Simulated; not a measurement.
# V_F in InF3 (R-3c), charge 0, part 2 of 2

How does the lattice of InF3 (R-3c) respond to V_F at charge 0, and which states lie at the filling edge? The model is a cell of 64 host atoms with 1 F taken out.

Plane-wave PAW DFT, PBEsol; relaxation and single points of a defect supercell.

So far: The starting structure; Relaxation, PBEsol.

### Step 3. Single point

Level of this step: plane-wave PAW DFT, PBEsol; single point of a neutral defect supercell on the structure relaxed with PBEsol.

Defect states can disperse in a cell of this size, so the energy is taken again at a 2×2×2 shifted mesh, on the relaxed structure. This run also reports how far each state near the gap is spread, and the spin density at the nuclei.

The sampling is now a 2×2×2 shifted mesh.

q0_M1.point/input.yaml reads:

```yaml
crystal:
  checkpoint: "../q0_M1.relax.run"
  host: checkpoint
basis:
  ecutwfc: 420
  xc_grid: 2
hamiltonian:
  xc: pbesol
kpoints:
  mp_grid: { grid: [2, 2, 2], shift: [0.5, 0.5, 0.5] }
magnetization:
  spin_polarized: true
  initial_magnetization: 1
  spin_locking: { lock_magnetization: hard }
scf:
  occupations: { method: fermi_dirac, width: 0.01 }
  max_iter: 80
output:
  forces: true
  eigenvalues: true
  charged_corrections:
    epsilon: [2.34, 2.34, 2.39]
    static_epsilon: [6.02, 6.02, 6.89]
    defect_position: [0.31333, 0.43667, 0.625]
  eigenstates: { localisation: true }
  populations: true
  efg: {}
checkpoint:
  read: "../q0_M1.relax.run"
  write: "../q0_M1.point.run"
  compress: false
  write_wavefunctions: false
  write_every: 100000
```

The run is started by

```bash
dft run input.yaml --threads 4 --pin off --max-ram 7536MiB --backend cpu --events-out ev --progress --plain --runs-dir out
```

Numbers of over 12 decimals in the logs are rounded to 6 here.

What it wrote:

```text
[...]
crystal.checkpoint: the structure is that of <dir>, a `relax` run, at its step 6: its result, under pbesol at a charge of 0 e; 63 atoms read, 0 with a starting moment; crystal.structure_sha256 for this input is
In: output.efg is read without spin–orbit coupling, which moves field gradients at and beside such atoms by some per cent and up to a factor of two; PAW files take it under magnetization.noncollinear and magnetization.spin_orbit
[...]
Crystal: 63 atoms, lattice volume = 974.261 Å³
Basis set: ecut = 420 eV, 19017 PW (Γ), exchange–correlation on 160×160×160 points (8 copies of the dense FFT grid, shifted against one another)
Bands: 332, of which v1, the nominal top of the filled ones, is band 269 counted from 1 (268 counted from 0)
Symmetry: 1 space group operations
[...]
k-points: 4 of 8 (time reversal used)
[...]
Stability of the state it starts from, as read at its close in the collinear treatment: not read negative (Ritz values of 1 − χ₀K, real part plus size of imaginary part, from 1.0 to 1.1, by its mixing steps under no symmetry); [...]
Starting moments: Σ|m| = 1 μB on 63 of 63 sites; this step starts from the density that it was given
[...]
iter 1 solved again at ethr=7.38e-6 eV; its pass at ethr=3.10e-3 eV (dr2=3.96e-2 eV) is discarded
[...]
SCF iter   9: F=-126050.698149 eV  HF=-126050.698149 eV  |F-HF|=2.50e-9  |Δ(HF+E_count)|=   1.39e-7  Δρ=7.75e-7 (↑7.75e-7 ↓7.75e-7)  dr2=1.79e-8  dr2_m=2.85e-11  M=1.000 μB ∫|m|=1.069 μB  ethr=1.18e-11  ⟨swp⟩=4.5  Hψ=7526  notcnv=0
SCF 1 converged in 9 iterations: F = -126050.698149 eV  dr2 = 1.79e-8
[...]
SCF converged after 9 iterations
[...]
Magnetization: 1.0000 μB (269.0000 up, 268.0000 down)
Absolute magnetization: 1.0283 μB (∫|ρ↑−ρ↓|, with the PAW one-centre terms)
[...]
Per-site moments (μB) at R_I (Å): [(0.00377644, 0.852453), (0.00486402, 0.859044), (0.00390577, 0.855980), [... 60 left out ...]
Free energy (F): -126050.698149 eV
[...]
Internal energy: -126050.698149 eV  (E = F + TS)
E sigma→0 (E₀):  -126050.698149 eV
Fermi energy:    5.224075 (↑ 5.650883, ↓ 2.950388) eV
[...]
--- Forces (eV/Å), atoms counted from 1 ---
  atom   1  In     0.00760673     0.06204762     0.03483240
  atom   2  In     0.00426115     0.00159362     0.01496603
  [... 7 atoms left out ...]
  atom  10  In    -0.04565719     0.16836863     0.11407349
  atom  11  F      0.15752931    -0.08679057     0.10396184
  atom  12  F     -0.11165731    -0.12085620     0.10509485
  [... 1 atom left out ...]
  atom  14  F      0.10832357     0.06996312    -0.12180254
  atom  15  F     -0.13302380     0.02736181    -0.11685166
  [... 2 atoms left out ...]
  atom  18  F     -0.11121505     0.11963678    -0.10445638
  [... 10 atoms left out ...]
  atom  29  F     -0.13107130    -0.02710767     0.11512643
  [... 5 atoms left out ...]
  atom  35  F      0.15720985     0.08641646    -0.10376291
  [... 10 atoms left out ...]
  atom  46  F      0.10803514    -0.07048275     0.12162431
  [... 9 atoms left out ...]
  atom  56  In    -0.04442131    -0.16748846    -0.11208047
  [... 7 atoms left out ...]
  max |Σ_I F_I| component: 2.56e-5 eV/Å
--- PAW observables at the nuclei: V_zz in 10²¹ V/m², potentials from the cell's mean, atoms counted from 1 ---
  [... 18 lines on atoms farther from the defect left out ...]
  atom  10  In V_zz =    +9.465846   η = 0.1236   by run symmetry: allowed
            electrostatic potential = -7933.342514 V   contact ρ = 1131270.403788 e/Å³   contact ρ_s (e/Å³): all electrons +18.309859, valence +18.050647
  atom  11  F  V_zz =   +13.357412   η = 0.2982   by run symmetry: allowed
[...]
atom  12  F  V_zz =   +14.593631   η = 0.1549   by run symmetry: allowed
[...]
atom  14  F  V_zz =   +13.291496   η = 0.3301   by run symmetry: allowed
[...]
atom  15  F  V_zz =   +14.218872   η = 0.1080   by run symmetry: allowed
[...]
atom  18  F  V_zz =   +14.585197   η = 0.1560   by run symmetry: allowed
[...]
atom  29  F  V_zz =   +14.216599   η = 0.1085   by run symmetry: allowed
[...]
atom  35  F  V_zz =   +13.358948   η = 0.2982   by run symmetry: allowed
[...]
atom  46  F  V_zz =   +13.297335   η = 0.3294   by run symmetry: allowed
[...]
atom  56  In V_zz =    +9.472442   η = 0.1237   by run symmetry: allowed
[...]
--- Band table (eV; the first three rows and the last of 8) ---
[...]
[... further k-points left out ...]
--- Löwdin populations: 63 sites ---
  site symbol       q [e]    m [muB]
     0     In     11.5427     0.0264
     1     In     11.5330     0.0251
  [... 7 atoms left out ...]
     9     In     11.6003     0.1601
    10      F      7.4559     0.0117
    11      F      7.4594     0.0115
  [... 1 atom left out ...]
    13      F      7.4558     0.0111
    14      F      7.4588     0.0113
  [... 2 atoms left out ...]
    17      F      7.4593     0.0115
  [... 10 atoms left out ...]
    28      F      7.4588     0.0113
  [... 5 atoms left out ...]
    34      F      7.4559     0.0117
  [... 10 atoms left out ...]
    45      F      7.4558     0.0111
  [... 9 atoms left out ...]
    55     In     11.6007     0.1606
  [... 7 atoms left out ...]
  spilling = 0.002922 (of n_electrons = 537.000000)
```

The job ended after 4.3 min (4 threads of Arm Neoverse V1, shared host; peak memory 6.1 GiB; 16 min of CPU time).

Reading the cycles: dr2 is the Hartree energy of the density residual (eV), the measure of convergence; HF is the Harris–Foulkes estimate of the energy, which meets the free energy F at convergence.

Under PBEsol at a 2×2×2 shifted mesh the largest force component on this structure is 0.17 eV/Å, so it isn't at rest in these settings.

From eigenstates.tsv, first k-point; energies on the run's zero. The participation number counts the atoms that a state is spread over, of 63; bands count from 0.

| spin | band | energy (eV) | occupation | participation | largest share on | share |
| --- | --- | --- | --- | --- | --- | --- |
| down | 262 | 0.775 | 1.00 | 23.7 | F8 | 0.09 |
| down | 263 | 0.787 | 1.00 | 31.8 | F6 | 0.07 |
| down | 264 | 0.792 | 1.00 | 33.3 | F63 | 0.08 |
| down | 265 | 0.838 | 1.00 | 40.3 | F5 | 0.04 |
| down | 266 | 0.843 | 1.00 | 33.2 | F63 | 0.06 |
| down | 267 | 0.854 | 1.00 | 31.9 | F30 | 0.05 |
| down | 268 | 5.042 | 0.00 | 48.1 | In56 | 0.06 |
| down | 269 | 6.298 | 0.00 | 30.6 | In56 | 0.10 |
| down | 270 | 6.831 | 0.00 | 16.5 | In56 | 0.15 |
| down | 271 | 6.989 | 0.00 | 36.8 | In10 | 0.07 |
| down | 272 | 7.321 | 0.00 | 37.0 | In33 | 0.06 |
| up | 263 | 0.779 | 1.00 | 31.6 | F6 | 0.07 |
| up | 264 | 0.785 | 1.00 | 32.6 | F63 | 0.08 |
| up | 265 | 0.829 | 1.00 | 40.9 | F5 | 0.04 |
| up | 266 | 0.834 | 1.00 | 31.8 | F63 | 0.06 |
| up | 267 | 0.847 | 1.00 | 31.4 | F30 | 0.05 |
| up | 268 | 4.948 | 1.00 | 41.6 | In56 | 0.07 |
| up | 269 | 6.169 | 0.00 | 25.9 | In56 | 0.11 |
| up | 270 | 6.678 | 0.00 | 15.9 | In56 | 0.15 |
| up | 271 | 6.902 | 0.00 | 41.2 | In10 | 0.05 |
| up | 272 | 7.289 | 0.00 | 37.3 | In33 | 0.06 |
| up | 273 | 7.353 | 0.00 | 38.5 | In41 | 0.07 |

Löwdin populations of the atoms near the centre, and their excess over far atoms of the same element, which can also hold differences between inequivalent host sites (the log counts sites from 0):

| atom | distance from the centre (Å) | electrons | excess |
| --- | --- | --- | --- |
| In56 | 2.30 | 11.601 | 0.065 |
| In10 | 2.31 | 11.600 | 0.064 |
| F18 | 2.82 | 7.459 | -0.003 |
| F12 | 2.82 | 7.459 | -0.003 |
| F29 | 2.84 | 7.459 | -0.003 |
| F15 | 2.84 | 7.459 | -0.003 |
| F35 | 2.85 | 7.456 | -0.006 |
| F11 | 2.85 | 7.456 | -0.006 |

The atoms' spheres hold 0.35 of the 1 μB, none over 0.03 μB.

Isotropic hyperfine couplings from the contact spin densities (Fermi contact term with core polarisation, no dipolar part), the largest:

| atom | isotope | distance from the centre (Å) | contact spin density (e/Å³) | A (MHz) |
| --- | --- | --- | --- | --- |
| In56 | 115In | 2.30 | 18.4 | 2682.9 |
| In10 | 115In | 2.31 | 18.3 | 2673.4 |
| In41 | 115In | 4.97 | 5.12 | 747.2 |
| In40 | 115In | 4.97 | 5.11 | 746.5 |
| In24 | 115In | 4.15 | 4.87 | 711.2 |
| In25 | 115In | 4.15 | 4.87 | 711.2 |
| In33 | 115In | 4.74 | 4.75 | 694.2 |
| In32 | 115In | 4.75 | 4.75 | 693.1 |
| In17 | 115In | 3.92 | 4.40 | 643.1 |
| In16 | 115In | 3.92 | 4.40 | 642.7 |

From the caveats of place-levels on the PBEsol run of this state at a 2×2×2 shifted mesh, each cut to its opening words:

- charge 0 (1 μB): its displacements don't fall off away from the defect: farther atoms stand 0.055 Å off the host's places
- charge 0 (1 μB): its moments are held at its close (magnetization.spin_locking), by a field of 0.183 eV a Bohr magneton, and its energy and levels are of the state that this [...]

### Step 4. What came out

| Quantity | Value |
| --- | --- |
| charge | 0 |
| total moment | 1.00 μB, locked in the input |
| energy gained in the first finished relaxation of this state as set up | 0.86 eV, from the randomly displaced start |
| largest displacement from the ideal sites | 0.23 Å |
| atoms nearest to the centre | In 2.30, In 2.31, F 2.82, F 2.82, F 2.84, F 2.84, F 2.85, F 2.85 Å |
| states at the filling edge | highest filled above lowest empty |

In words: At charge 0 the cell relaxes by 0.86 eV from its start (a figure that depends in part on that start) in its first finished relaxation; after the last one (PBEsol) atoms stand up to 0.23 Å from the ideal sites. place-levels (PBEsol) holds charge 0 at 1 μB, and puts (+1/0) at 4.22 eV (no change of the lowest state) and (0/−1) at 3.63 eV (no change of the lowest state) above the valence top, with a gap of 4.17 eV. The energy fell by 0.858 eV from the randomly displaced start; against the sites as typed, In10 ends farthest off, by 0.23 Å, once the mean shift is taken out. Under PBEsol at a 2×2×2 shifted mesh, the highest filled level lies above the lowest empty one, over k-points or spin channels, under a smearing of 0.01 eV. Under PBEsol the spin or a carrier reads as spread out; as far as it is, those hyperfine couplings shrink as the cell grows and aren't those of a centre alone. Keep in mind: PBEsol makes the gap too small and tends to spread out bound carriers; spin–orbit coupling, which can matter with heavy atoms, is left out; force components of up to 0.17 eV/Å remain in a run at the final settings.

[Logs are printed without paths, hosts, clocks, repeated set-up lines and the standing remarks that a program may print on its own settings, such as how far it seeks lower states.]

[Hosts, paths, dates, database ids (printed as entryN), source tags and the programs' standing remarks are cut or masked in the printed files.]

[A defect's name tells the site on which it was built; relaxed atoms can leave that site.]

[For some hosts the program warned that the k-mesh of the response run may be too coarse for force constants and the static dielectric constant; such warnings are not shown here.]
